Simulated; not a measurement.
# Zr32O63 (V_O): charge-transition level (+1/0) of V_O above the valence top against share of exact exchange, fitted and tested on a withheld row

System: Zr32O63 (V_O), 32 Zr and 63 O in the cell. Cell as run: a = 10.256, b = 10.422, c = 10.592 Å, angles 90.0, 99.6, 90.0°, 95 atoms. From the study “V_O in ZrO2 (P2_1/c) against the share of exact exchange”.

Method: plane-wave PAW DFT; relaxations with PBEsol, then single points with PBEsol and HSE06 form with several shares of exact exchange, on supercells at fixed charge in a uniform background. Settings shared by all rows: PAW set soft 1. The atoms were held at the semilocal structure, so a distortion that exact exchange would bring is missing. Only the charges 0 and +1 were run, each from one start, so (+1/0) need not be a change between stable states.

One row a share; atoms held at the PBEsol structures; one point at (¼, ¼, ¼).

Computed values, one withheld:

```tsv
share of exact exchange	charge-transition level (+1/0) of V_O above the valence top (eV)
0.1	3.454
0.2	3.900
0.25	?
0.3	4.360
0.4	4.833
```

Fit the rows given and predict the charge-transition level (+1/0) of V_O above the valence top at share of exact exchange = 0.25.

**Law.** With the atoms held, the exchange term enters the Hamiltonian in proportion to its share α and the orbitals change little, so a charge-transition level of a localised state, formed from total energies and counted from the valence top, moves nearly on a straight line in α. In symbols, E = c0 + c1 α, with charge-transition level (+1/0) of V_O above the valence top in eV.

**Fit.** Least squares on 4 rows: the means are 0.25 for α and 4.13675 for the value; the sums about the means are Sxx = 0.05 and Sxy = 0.22985. So c1 = Sxy/Sxx = 4.597 and c0 = 4.13675 − c1 × 0.25 = 2.9875.

```tsv
share of exact exchange	α	computed	fit	computed − fit
0.1	0.1	3.454	3.4472	0.0068
0.2	0.2	3.900	3.9069	-0.0069
0.3	0.3	4.360	4.3666	-0.0066
0.4	0.4	4.833	4.8263	0.0067
```

The slope is 0.46 eV for each 0.1 of exact exchange.

**Prediction.** At share of exact exchange = 0.25, α = 0.25, so the law predicts 4.1368 eV. The computed value is 4.129 eV, 0.0078 below the prediction (0.2 % of it). The row lies between fitted rows, so this is an interpolation. The miss is about equal to the rms residual of the fit, 0.0068.

Measured cost of this study's runs, whether or not they are used above, on shared hosts:

| run | level | formula | atoms | charge | k-mesh | cutoff | hardware | runs | wall time |
| --- | --- | --- | --- | --- | --- | --- | --- | --- | --- |
| SCF, from a saved state | HSE06-type hybrid | Zr32O63 | 95 | 0 | 1×1×1 | 420 eV | 1 × NVIDIA GB200 (shared by up to 2 runs) with 32 threads of Arm Neoverse V2 | 3 | 11 to 13 s each |
| SCF and fields at the nuclei, from a saved state | HSE06-type hybrid, spin-polarised | Zr32O63 | 95 | +1 | 1×1×1 | 420 eV | 1 × NVIDIA GB200 (shared by up to 2 runs) with 32 threads of Arm Neoverse V2 | 3 | 26 to 30 s each |
| SCF and bands | HSE06-type hybrid | ZrO2 | 12 | 0 | 2×2×2 | 420 eV | 1 × NVIDIA GB200 (shared by up to 2 runs) with 32 threads of Arm Neoverse V2 | 3 | 3.3 to 4.5 min each |
| place-levels (post-processing) | HSE06-type hybrid | Zr32O63 | 95 | 0 | – | – | 32 threads of Arm Neoverse V2 | 1 | 0.15 s |

Each time is that of one step. Some steps read the files of earlier runs, which need not all be listed here.

[Logs are printed without paths, hosts, clocks, repeated set-up lines and the standing remarks that a program may print on its own settings, such as how far it seeks lower states.]

[Hosts, paths, dates, database ids (printed as entryN), source tags and the programs' standing remarks are cut or masked in the printed files.]
